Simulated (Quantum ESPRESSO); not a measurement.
**BAs (F-43m): modes at Γ and the response to a field**

Which modes does BAs (F-43m) have at the zone centre?

Main program and level: Quantum ESPRESSO 7.5; DFT LDA, scalar-relativistic, plane waves, GBRV ultrasoft pseudopotentials.

Report form: the programs' logs are mostly left out.

## (1) Starting point

It takes space group F-43m (No. 216, cubic). Conventional cell: a = 4.777 Å, b = 4.777 Å, c = 4.777 Å, α = 90.00°, β = 90.00°, γ = 90.00°. Nearest to B lie 4 As at 2.07 Å. Nearest to As lie 4 B at 2.07 Å. Farther neighbours are not listed.

## (2) A probe with smearing

A cheap run with smearing and empty bands tells whether the crystal has a gap, which decides between fixed occupations and smearing later on.

Contents of probe.in:

```
&CONTROL
  calculation = 'scf'
  prefix      = 'x'
  outdir      = './tmp'
  pseudo_dir  = './pseudo'
  tprnfor     = .true.
  tstress     = .true.
  verbosity   = 'high'
/
&SYSTEM
  ibrav       = 2
  celldm(1)   = 9.0272217
  nat         = 2
  ntyp        = 2
  ecutwfc     = 50.0
  ecutrho     = 400.0
  occupations = 'smearing'
  smearing    = 'gaussian'
  degauss     = 0.01
/
&ELECTRONS
  conv_thr         = 1.0d-07
  mixing_beta      = 0.7
  electron_maxstep = 100
/
ATOMIC_SPECIES
 B      10.8100  B.upf
 As     74.9216  As.upf
ATOMIC_POSITIONS crystal
 B      0.000000000   0.000000000   0.000000000
 As     0.250000000   0.250000000   0.250000000
K_POINTS automatic
 6 6 6 0 0 0
```

Command:

```
> OMP_NUM_THREADS=1 mpirun -n 4 pw.x -nk 4 -in probe.in > probe.out
```

It took 1.6 s on 4 MPI ranks of Arm Neoverse V2, shared host.

Read from the output:

- volume per atom: 13.63 Å³
- pressure: -2.604 GPa
- gap on the k-mesh: 1.222 eV

A gap of 1.2 eV opens on this mesh, so the crystal is taken as an insulator; the start stands at -2.6 GPa.

## (3) Relaxing the cell and atoms

The relaxation runs at a cutoff a fifth above that of the response, since stress converges more slowly with the basis than frequencies do. Forces and stress are brought to rest with tight thresholds.

Contents of relax.in:

```
&CONTROL
  calculation   = 'vc-relax'
  prefix        = 'x'
  outdir        = './tmp'
  pseudo_dir    = './pseudo'
  tprnfor       = .true.
  tstress       = .true.
  forc_conv_thr = 2.0d-05
  etot_conv_thr = 1.0d-07
  nstep         = 40
/
&SYSTEM
  ibrav       = 2
  celldm(1)   = 9.0272217
  nat         = 2
  ntyp        = 2
  ecutwfc     = 60
  ecutrho     = 480.0
  occupations = 'fixed'
  nbnd        = 6
/
&ELECTRONS
  conv_thr         = 1.0d-11
  mixing_beta      = 0.7
  electron_maxstep = 100
/
&IONS
/
&CELL
  press_conv_thr = 0.2
/
ATOMIC_SPECIES
 B      10.8100  B.upf
 As     74.9216  As.upf
ATOMIC_POSITIONS crystal
 B      0.000000000   0.000000000   0.000000000
 As     0.250000000   0.250000000   0.250000000
K_POINTS automatic
 8 8 8 0 0 0
```

Command:

```
> OMP_NUM_THREADS=1 mpirun -n 4 pw.x -nk 4 -in relax.in > relax.out
```

The job ended after 10 s (4 MPI ranks).

Step by step:

```csv
step,energy less that of the first step (eV),largest force (eV/Å),pressure (GPa),volume (Å³)
1,0.0000,0.0000,-2.71,27.25
2,-0.0041,0.0000,-0.76,26.88
3,-0.0044,0.0000,0.02,26.73
4,-0.0044,0.0000,0.00,26.74
5,-0.0040,0.0000,0.00,26.74
```

```csv
"conventional cell, symmetrised",before,after,change
a (Å),4.777,4.747,-0.6 %
b (Å),4.777,4.747,-0.6 %
c (Å),4.777,4.747,-0.6 %
volume (Å³/atom),13.63,13.37,-1.9 %
```

Final coordinates:

```xyz
2
Lattice="-2.3734 0.0000 2.3734 0.0000 2.3734 2.3734 -2.3734 2.3734 0.0000" Properties=species:S:1:pos:R:3 pbc="T T T"
B     0.0000    0.0000    0.0000
As   -1.1867    1.1867    1.1867
```

The last row of the table of steps is pw.x's closing run on a basis chosen anew for the final cell, so its energy can jump.

Read from the output:

- volume per atom: 13.37 Å³
- pressure: -0.001 GPa
- gap on the k-mesh: 1.119 eV

The volume changes by -1.9 % from the cell with which this run began.

## (4) Ground state

The response is built on this ground state, so it is converged far tighter than an energy would need. With a gap, occupations are fixed, which also allows the response to an electric field.

Contents of scf.in:

```
&CONTROL
  calculation = 'scf'
  prefix      = 'x'
  outdir      = './tmp'
  pseudo_dir  = './pseudo'
  tprnfor     = .true.
  tstress     = .true.
/
&SYSTEM
  ibrav       = 2
  celldm(1)   = 8.97006108
  nat         = 2
  ntyp        = 2
  ecutwfc     = 50.0
  ecutrho     = 400.0
  occupations = 'fixed'
  nbnd        = 6
/
&ELECTRONS
  conv_thr         = 1.0d-12
  mixing_beta      = 0.7
  electron_maxstep = 100
/
ATOMIC_SPECIES
 B      10.8100  B.upf
 As     74.9216  As.upf
ATOMIC_POSITIONS crystal
 B      0.000000000   0.000000000   0.000000000
 As     0.250000000   0.250000000   0.250000000
K_POINTS automatic
 8 8 8 0 0 0
```

Command:

```
> OMP_NUM_THREADS=1 mpirun -n 4 pw.x -nk 4 -in scf.in > scf.out
```

Wall time 2.8 s (4 MPI ranks).

This step gave:

* pressure: 0.059 GPa

The cell stands at 0.059 GPa, close enough for phonons.

## (5) Linear response at Γ

At q = 0 one unit cell holds all displacements; symmetry groups them into irreducible representations that are solved one by one. The response to a field gives ε∞ and the Born charges, which polar modes need.

Contents of ph.in:

```
phonons
&INPUTPH
  prefix = 'x'
  outdir = './tmp'
  fildyn = 'g.dyn'
  tr2_ph = 1.0d-18
  epsil  = .true.
/
0.000000000000 0.000000000000 0.000000000000
```

Command:

```
> OMP_NUM_THREADS=1 mpirun -n 4 ph.x -nk 4 -in ph.in > ph.out
```

Elapsed: 24 s, on 4 MPI ranks; 95 s of CPU time.

Numbers from this step:

```yaml
miss_of_the_charge_sum_rule: 0.08749 e
largest_acoustic_frequency_at_the_zone_centre_before_the_sum_rule: -7.16 cm⁻¹
highest_optical_zone_centre_mode_no_lo_to_term: 702.6 cm⁻¹
lowest_optical_zone_centre_mode: 702.6 cm⁻¹
mean_high_frequency_dielectric_constant: 10.08
largest_born_charge_in_size_third_of_the_trace: 0.5704 e
```

Born charge (rows field, columns displacement), before the sum rule (e), principal values of the symmetric part by kind of site:

```
atom  atoms with these values      low   middle     high     mean
  B1                        1  -0.5704  -0.5704  -0.5704  -0.5704
 As2                        1   0.4829   0.4829   0.4829   0.4829
```

In full for B1:

```
-0.5704  0.0000  0.0000
 0.0000 -0.5704  0.0000
 0.0000  0.0000 -0.5704
```

High-frequency dielectric tensor:

```
10.08  0.00  0.00
 0.00 10.08  0.00
 0.00  0.00 10.08
```

The acoustic modes at Γ come out as far as 7.2 cm⁻¹ from zero, where they should vanish, a small numerical error; the Born charges miss their sum rule by 0.087 e, too much: mesh or cutoff is short for the field response.

## (6) Modes with the sum rule

A rigid shift of the crystal must cost nothing, but grids and finite bases break this; the acoustic sum rule is imposed before the matrix is diagonalised again. With Born charges the intensities follow, and the static dielectric tensor.

Contents of dynmat.in:

```
&INPUT
  fildyn = 'g.dyn'
  asr    = 'simple'
  fileig = 'dynmat.eig'
  lperm  = .true.
/
```

Command:

```
> dynmat.x -in dynmat.in > dynmat.out
```

The job ended after 0.45 s (1 thread).

Numbers from this step:

| Property | Result |
| --- | --- |
| highest optical zone-centre mode (no LO-TO term) | 702.7 cm⁻¹ |
| lowest optical zone-centre mode | 702.7 cm⁻¹ |
| mean static dielectric constant | 10.19 |

Unit eigenvectors of the mass-weighted matrix after the sum rule; no LO-TO term. The modes at Γ (shares of kinetic energy by element, %):

```csv
mode,frequency (cm⁻¹),symmetry,B %,As %
1,0.0,acoustic,13,87
2,0.0,acoustic,13,87
3,0.0,acoustic,13,87
4,702.7,T2,87,13
5,702.7,T2,87,13
6,702.7,T2,87,13
```

Displacements in mode 6 (702.7 cm⁻¹), the largest set to 1:
```
B1   1.00  0.00  0.00
As2 -0.14  0.00  0.00
```

Degenerate modes summed, no LO-TO term. Infrared lines, with heights relative to the strongest:

```
position (cm⁻¹)  lines merged  label  IR intensity, relative
            703             3     T2                     100
```

Static dielectric tensor (ions relaxed, fixed cell):

```
10.19  0.00  0.00
 0.00 10.19  0.00
 0.00  0.00 10.19
```

The rule moves no optical mode by more than 0.1 cm⁻¹.

## (7) Modes along a direction of q (1 0 0)

A longitudinal polar mode sets up a macroscopic field that stiffens it; the term hangs on the direction from which q goes to zero.

Contents of dynmat.in:

```
&INPUT
  fildyn = 'g.dyn'
  asr    = 'simple'
  fileig = 'dynmat.eig'
  q(1)   = 1.0
  q(2)   = 0.0
  q(3)   = 0.0
/
```

Command:

```
> dynmat.x -in dynmat.in > dynmat.out
```

The job ended after 0.45 s (1 thread).

Read from the output:

| Item | Value |
| --- | --- |
| highest mode moved by the LO-TO term | 706.5 cm⁻¹ |

Zone-centre frequencies as printed; negative means imaginary. Modes:

```
mode  frequency (cm⁻¹)
   1                 0
   2                 0
   3                 0
   4             702.7
   5             702.7
   6             706.5
```

The field moves one mode, from 703 to 706 cm⁻¹; the others stay.

## (8) Outcome

```yaml
space_group_after_relaxation: F-43m
volume_per_atom: 13.4 Å³
gap_on_the_k_mesh: 1.12 eV
highest_optical_zone_centre_mode_no_lo_to_term: 702.7 cm⁻¹
highest_mode_moved_by_the_lo_to_term_probably_not_converged_in_the_k_mesh: 706.5 cm⁻¹
mean_high_frequency_dielectric_constant_probably_not_converged_in_the_k_mesh: 10.1
largest_born_charge_in_size_third_of_the_trace_probably_not_converged_in_the_k_mesh: 0.570 e
mean_static_dielectric_constant_probably_not_converged_in_the_k_mesh: 10.2
imaginary_optical_modes_at_the_zone_centre_no_q_mesh_in_this_session: none
```

**Reading.** At the LDA level the optical modes of BAs (F-43m) at the zone centre (no LO-TO term) lie at 703 cm⁻¹. Along the directions run, the highest mode that the macroscopic field moves lies at 706 cm⁻¹. Lattice motion raises the mean dielectric constant from 10.08 to 10.19. The Born charges miss their sum rule by 0.087 e, a sign that the k mesh or the cutoff is short for the field response. ε∞, the Born charges and what follows from them are probably not converged in the k mesh. The Lyddane-Sachs-Teller relation holds: (ωLO/ωTO)² is 1.01 and ε₀/ε∞ is 1.01. These are harmonic frequencies at zero temperature: anharmonic shifts and linewidths and thermal expansion are left out.

[Host names and launcher messages were left out of these logs when they were recorded.]

[Logs are printed without paths, hosts, clocks, repeated set-up lines and the standing remarks that a program may print on its own settings, such as how far it seeks lower states.]

[Hosts, paths, dates, database ids (printed as entryN), source tags and the programs' standing remarks are cut or masked in the printed files.]
